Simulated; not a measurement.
# MgO (Fm-3m): V_Mg, q = 0, part 2 of 2

Wanted: the geometry of V_Mg at charge 0 in MgO (Fm-3m), and the states that it brings. We take a cell of 54 host atoms with 1 Mg taken out.

Plane-wave PAW DFT, r2SCAN; relaxation and single points of a defect supercell.

So far. Step 2 (Geometry, r2SCAN): After 80 cycles the residual stands at 0.45, against 0.26 at cycle 41 and a least value of 0.042. The cap of 80 cycles in the input ended the loop.

## 4. Single point on the relaxed structure

Level of this step: plane-wave PAW DFT, r2SCAN; single point of a neutral defect supercell on the structure relaxed with r2SCAN; PAW set soft_1.

Defect states can disperse in a cell of this size, so the energy is taken again at a 2×2×2 shifted mesh, on the relaxed structure. This run also reports how far each state near the gap is spread.

The sampling is now a 2×2×2 shifted mesh.

q0.point/input.yaml

```yaml
crystal:
  checkpoint: "../q0.relax_smeared.run"
  host: checkpoint
basis:
  ecutwfc: 500
  xc_grid: 2
hamiltonian:
  xc: r2scan
  pseudopotentials: { kind: paw, paw: { folder: soft_1 } }
kpoints:
  mp_grid: { grid: [2, 2, 2], shift: [0.5, 0.5, 0.5] }
scf:
  occupations: { method: fermi_dirac, width: 0.01 }
  max_iter: 80
output:
  forces: true
  eigenvalues: true
  charged_corrections:
    epsilon: 3.24
    static_epsilon: 10.37
    defect_position: [0.666667, 0.666667, 0.333333]
  eigenstates: { localisation: true }
  populations: true
  band_densities: [{ bands: [v1, v1] }, { bands: [c1, c1] }]
  write_density: true
  write_potential: true
  volumetric_format: npy
  elf: true
checkpoint:
  read: "../q0.relax_smeared.run"
  write: "../q0.point.run"
  compress: false
  write_wavefunctions: false
  write_every: 100000
```

Command:

```console
$ dft run input.yaml --threads 4 --pin off --max-ram 15073MiB --backend cpu --events-out ev --progress --plain --runs-dir out
```

Numbers of over 12 decimals in the logs are rounded to 6 here.

Output:

```text
[...]
crystal.checkpoint: the structure is that of <dir>, a `relax` run, at its step 6: its result, under r2scan at a charge of 0 e; 53 atoms read, 0 with a starting moment; crystal.structure_sha256 for this input is
[...]
Crystal: 53 atoms, lattice volume = 502.776 Å³
Basis set: ecut = 500 eV, 12675 PW (Γ), exchange–correlation on 144×144×144 points (8 copies of the dense FFT grid, shifted against one another)
Bands: 264, of which v1, the nominal top of the filled ones, is band 211 counted from 1 (210 counted from 0)
Symmetry: 1 space group operations
[...]
k-points: 4 of 8 (time reversal used)
[...]
Stability of the state it starts from, as read at its close in the unpolarized treatment: not read negative (Ritz values of 1 − χ₀K, real part plus size of imaginary part, from 1.0 to 1.0, by its mixing steps under no symmetry)
[...]
SCF iter  13: F=-65518.984949 eV  HF=-65518.984949 eV  |F-HF|=2.84e-8  |Δ(HF+E_count)|=   6.39e-8  Δρ=3.03e-6  dr2=5.83e-8  dr2_τ=3.36e-9  ethr=2.37e-11  ⟨swp⟩=6.5  Hψ=5700  notcnv=0
SCF 1 converged in 13 iterations: F = -65518.984949 eV  dr2 = 5.83e-8
[...]
SCF converged after 13 iterations
Free energy (F): -65518.984949 eV
[...]
Internal energy: -65518.974694 eV  (E = F + TS)
E sigma→0 (E₀):  -65518.979822 eV
Entropy (-TS):   -0.010255 eV (-0.193 meV/atom)
Fermi energy:    7.191899 eV
[...]
--- Forces (eV/Å), atoms counted from 1 ---
  atom   1  Mg    -0.01020967    -0.01108012     0.08352634
  atom   2  O      0.00090952     0.00042309     0.00017286
  [... 6 atoms left out ...]
  atom   9  Mg    -0.03245448     0.02782924     0.00315169
  [... 3 atoms left out ...]
  atom  13  Mg    -0.02946026     0.00062532     0.02501719
  [... 7 atoms left out ...]
  atom  21  Mg     0.02903429    -0.03266710     0.00248510
  [... 6 atoms left out ...]
  atom  28  O      0.00942508     0.00829553     0.09902578
  [... 3 atoms left out ...]
  atom  32  O      0.01092640     0.10003272     0.00895266
  [... 1 atom left out ...]
  atom  34  O     -0.09621499    -0.01180831    -0.00795850
  [... 2 atoms left out ...]
  atom  37  Mg    -0.00090872    -0.02866854     0.02643736
  [... 6 atoms left out ...]
  atom  44  O      0.10052993     0.01063373     0.00957233
  [... 1 atom left out ...]
  atom  46  O     -0.01139690    -0.09570578    -0.00928669
  [... 3 atoms left out ...]
  atom  50  O     -0.00808257    -0.00991308    -0.09785554
  [... 3 atoms left out ...]
  max |Σ_I F_I| component: 8.99e-3 eV/Å
--- Band table (eV) ---
[...]
[... further k-points left out ...]
--- Löwdin populations: 53 sites ---
  site symbol       q [e]
     0     Mg      8.4355
     1      O      7.3805
  [... 6 atoms left out ...]
     8     Mg      8.4280
  [... 3 atoms left out ...]
    12     Mg      8.4280
  [... 7 atoms left out ...]
    20     Mg      8.4280
  [... 6 atoms left out ...]
    27      O      7.3298
  [... 3 atoms left out ...]
    31      O      7.3299
  [... 1 atom left out ...]
    33      O      7.3302
  [... 2 atoms left out ...]
    36     Mg      8.4280
  [... 6 atoms left out ...]
    43      O      7.3298
  [... 1 atom left out ...]
    45      O      7.3302
  [... 3 atoms left out ...]
    49      O      7.3302
  [... 3 atoms left out ...]
  spilling = 0.008324 (of n_electrons = 422.000000)
--- Band densities, each state counted as filled ---
  window                                       electrons  max residual (eV)  cut levels
  bands: [v1, v1]                               2.000000             5.5e-7           1
  bands: [c1, c1]                               2.000000             5.5e-7           1
```

The job ended after 92 s (4 threads of Arm Neoverse V1, shared host; peak memory 3.3 GiB).

Under r2SCAN at a 2×2×2 shifted mesh the largest force component on this structure is 0.10 eV/Å, so it isn't at rest in these settings.

From eigenstates.tsv, first k-point; energies on the run's zero. The participation number counts the atoms that a state is spread over, of 53; bands count from 0.

```tsv
spin	band	energy (eV)	occupation	participation	largest share on	share
both	204	6.756	2.00	20.6	O32	0.07
both	205	6.839	2.00	26.4	O36	0.07
both	206	6.840	2.00	26.4	O10	0.06
both	207	6.916	2.00	20.1	O28	0.08
both	208	7.122	2.00	10.1	O32	0.16
both	209	7.122	2.00	10.1	O28	0.20
both	210	7.258	0.00	23.8	O32	0.08
both	211	7.258	0.00	23.8	O28	0.08
both	212	13.512	0.00	52.7	O6	0.02
both	213	15.433	0.00	51.9	O16	0.02
both	214	16.120	0.00	48.2	O6	0.04
```

Löwdin populations of the atoms near the centre, and their excess over far atoms of the same element, which can also hold differences between inequivalent host sites (the log counts sites from 0):

```tsv
atom	distance from the centre (Å)	electrons	excess
O44	2.22	7.330	-0.059
O32	2.22	7.330	-0.058
O50	2.22	7.330	-0.058
O28	2.23	7.330	-0.059
O46	2.23	7.330	-0.058
O34	2.23	7.330	-0.058
Mg13	2.91	8.428	-0.006
Mg37	2.91	8.428	-0.006
```

Valence density in the ac plane at fractional y = 0.667, through the centre, with atoms of Mg within 0.45 Å of it. It is the smooth field of the valence electrons, not physical close to the nuclei.

Ten steps, logarithmic in the rise over the least value, from '0' (0 e/Å³) to '9' (25 e/Å³), each cell a mean:
```
8720001588410002786100026
4310000145310000243100001
0000000001100000000000000
0000000000000000000000000
0000000000000000000000000
1000001210000012200000023
6300002674000016751000157
9710002798300017994000159
9730001589510004896100026
4420000146410000465100001
0100000001100000011000000
0000000000000000000000000
0000000000000000000000000
1000001221000000000000123
6200003775100000000000157
9610002798300000000000169
9720000489510000000000027
5410000135310000000000002
0100000001100000000000000
0000000000000000000000000
0000000000000000000000000
1000001320000013310000134
7200003774000016862000168
9610003898200016996100169
```
Columns run along a (8.9 Å), rows up along c (8.9 Å). Atoms in or near the plane, at fractional coordinates: Mg at (0.99, 0.01), Mg at (0.99, 0.33), Mg at (0.00, 0.67), Mg at (0.33, 0.00), Mg at (0.34, 0.33), Mg at (0.34, 0.66), Mg at (0.67, 0.01), Mg at (0.67, 0.66).

ELF in the ac plane at fractional y = 0.667, through the centre, with atoms of Mg within 0.45 Å of it. It is the smooth field of the valence electrons, not physical close to the nuclei.

Values, 13 rows by 16 columns, each cell a mean:
```
0.26 0.15 0.09 0.15 0.12 0.23 0.26 0.06 0.15 0.10 0.19 0.27 0.09 0.12 0.12 0.16
0.06 0.07 0.09 0.24 0.19 0.06 0.07 0.06 0.19 0.24 0.07 0.07 0.06 0.13 0.26 0.12
0.07 0.24 0.18 0.07 0.07 0.06 0.18 0.23 0.09 0.07 0.06 0.12 0.26 0.13 0.06 0.07
0.20 0.11 0.16 0.06 0.22 0.23 0.12 0.15 0.09 0.17 0.24 0.14 0.13 0.13 0.09 0.27
0.23 0.18 0.07 0.09 0.16 0.20 0.26 0.06 0.09 0.11 0.22 0.26 0.09 0.09 0.08 0.22
0.12 0.08 0.09 0.26 0.15 0.11 0.14 0.05 0.17 0.16 0.08 0.15 0.06 0.15 0.26 0.10
0.08 0.19 0.13 0.11 0.11 0.07 0.14 0.12 0.05 0.09 0.05 0.07 0.16 0.10 0.12 0.09
0.12 0.16 0.21 0.06 0.17 0.18 0.10 0.16 0.07 0.02 0.01 0.04 0.14 0.11 0.08 0.21
0.23 0.12 0.07 0.06 0.21 0.18 0.24 0.05 0.04 0.02 0.01 0.01 0.03 0.05 0.09 0.25
0.21 0.12 0.10 0.22 0.11 0.17 0.20 0.06 0.15 0.11 0.02 0.01 0.02 0.10 0.15 0.11
0.07 0.12 0.09 0.17 0.17 0.07 0.11 0.10 0.12 0.15 0.05 0.06 0.07 0.06 0.15 0.11
0.08 0.21 0.22 0.05 0.10 0.09 0.15 0.26 0.09 0.08 0.13 0.08 0.20 0.11 0.06 0.15
0.23 0.10 0.10 0.06 0.26 0.21 0.16 0.09 0.07 0.18 0.22 0.22 0.08 0.09 0.11 0.26
```
Columns run along a (8.9 Å), rows up along c (8.9 Å). Atoms in or near the plane, at fractional coordinates: Mg at (0.99, 0.01), Mg at (0.99, 0.33), Mg at (0.00, 0.67), Mg at (0.33, 0.00), Mg at (0.34, 0.33), Mg at (0.34, 0.66), Mg at (0.67, 0.01), Mg at (0.67, 0.66).

Electrostatic potential energy in the ac plane at fractional y = 0.667, through the centre, with atoms of Mg within 0.45 Å of it. With pseudopotentials it is smooth inside the atoms' cores, unlike the true potential.

Ten even steps from '_' (-81 eV) to '@' (15 eV), each cell a mean:
```
__::##@@@@@@%%++..__++%%@@@@@@##::..--##@@@@@@##--
****##@@@@@@@@%%**++**%%@@@@@@@@##****%%@@@@@@@@%%
%%%%%%@@@@@@@@@@@@%%%%@@@@@@@@@@@@%%%%%%@@@@@@@@@@
@@@@@@@@@@@@@@@@@@@@@@@@@@@@@@@@@@@@@@@@@@@@@@@@@@
@@@@@@@@@@@@@@@@@@@@@@@@@@@@@@@@@@@@@@@@@@@@@@@@@@
%%@@@@@@@@@@%%##%%%%@@@@@@@@%%####%%@@@@@@@@%%####
--##@@@@@@%%##----**%%@@@@@@##----++%%@@@@@@%%++::
__--##@@@@@@##::__..**@@@@@@##::__..++%%@@@@%%++__
__::**%%@@@@%%++..__==%%@@@@%%**..__--##@@@@@@##--
++++##%%@@@@@@%%**==++%%@@@@@@%%**==++##@@@@@@@@%%
%%%%%%@@@@@@@@@@%%%%%%%%@@@@@@@@@@%%%%%%@@@@@@@@@@
@@@@@@@@@@@@@@@@@@@@@@@@@@@@@@@@@@@@@@@@@@@@@@@@@@
@@@@@@@@@@@@@@@@@@@@@@@@@@@@@@@@@@@@@@@@@@@@@@@@@@
%%@@@@@@@@@@%%####%%@@@@@@@@@@@@@@@@@@@@@@@@%%####
==##@@@@@@%%**--::++%%@@@@@@@@@@@@@@@@@@@@@@##==::
__==%%@@@@@@##::____**%%@@@@@@@@@@@@@@@@@@@@%%==__
__::##@@@@@@%%++..__==%%@@@@@@@@@@@@@@@@@@@@@@##::
++++##@@@@@@@@%%**++**%%@@@@@@@@@@@@@@@@@@@@@@@@##
%%%%%%@@@@@@@@@@@@%%%%%%@@@@@@@@@@@@@@@@@@@@@@@@@@
@@@@@@@@@@@@@@@@@@@@@@@@@@@@@@@@@@@@@@@@@@@@@@@@@@
@@@@@@@@@@@@@@@@@@@@@@@@@@@@@@%%@@@@@@@@@@@@@@%%%%
%%@@@@@@@@%%######%%@@@@@@@@%%****%%@@@@@@@@%%****
--##@@@@@@%%**::::**%%@@@@@@##--..==##@@@@@@##==..
__--%%@@@@@@**..__..##@@@@@@%%--____==%%@@@@%%==__
```
Columns run along a (8.9 Å; values clipped at the 3rd and 97th percentile), rows up along c (8.9 Å). Atoms in or near the plane, at fractional coordinates: Mg at (0.99, 0.01), Mg at (0.99, 0.33), Mg at (0.00, 0.67), Mg at (0.33, 0.00), Mg at (0.34, 0.33), Mg at (0.34, 0.66), Mg at (0.67, 0.01), Mg at (0.67, 0.66).

From the caveats of place-levels on the r2SCAN run of this state at a 2×2×2 shifted mesh, each cut to its opening words:

- charge 0: its alignment with the host at atomic sites is doubtful: the cell is too small to show whether the defect's potential has decayed: take a larger one

## 5. Results

| Item | Value |
| --- | --- |
| charge | 0 |
| total moment | none, the run has no spin polarisation |
| energy over the lowest state of this charge, uncorrected | 0.13 eV |
| energy gained in the first finished relaxation of this state as set up | 1.63 eV, from the randomly displaced start |
| largest displacement from the ideal sites | 0.12 Å |
| atoms nearest to the centre | O 2.22, O 2.22, O 2.22, O 2.23, O 2.23, O 2.23 Å |
| states at the filling edge | filled in part |

What this shows: At charge 0 the cell relaxes by 1.63 eV from its start (a figure that depends in part on that start) in its first finished relaxation; after the last one (r2SCAN) atoms stand up to 0.12 Å from the ideal sites. place-levels (r2SCAN) holds charge 0 at 2 μB (lowest) and 0 μB (0.13 eV over the lowest), and puts (+1/0) at 0.00 eV (with band filling) and (0/−1) at 0.34 eV above the valence top, with a gap of 5.68 eV. Another run of this charge, with another spin or start, lies 0.13 eV lower under r2SCAN at a 2×2×2 shifted mesh, a margin that sampling or further relaxation can turn. The energy fell by 1.634 eV from the randomly displaced start; against the sites as typed, O32 ends farthest off, by 0.12 Å, once the mean shift is taken out. Under r2SCAN at a 2×2×2 shifted mesh, some levels at the filling edge are filled in part, under a smearing of 0.01 eV. Fixed occupations did not converge here, and a width of 0.01 eV did. What this leaves open: the images are only 8.9 Å apart; r2SCAN makes the gap too small and tends to spread out bound carriers; force components of up to 0.10 eV/Å remain in a run at the final settings.

[Logs are printed without paths, hosts, clocks, repeated set-up lines and the standing remarks that a program may print on its own settings, such as how far it seeks lower states.]

[Hosts, paths, dates, database ids (printed as entryN), source tags and the programs' standing remarks are cut or masked in the printed files.]

[A defect's name tells the site on which it was built; relaxed atoms can leave that site.]

[For some hosts the program warned that the k-mesh of the response run may be too coarse for force constants and the static dielectric constant; such warnings are not shown here.]
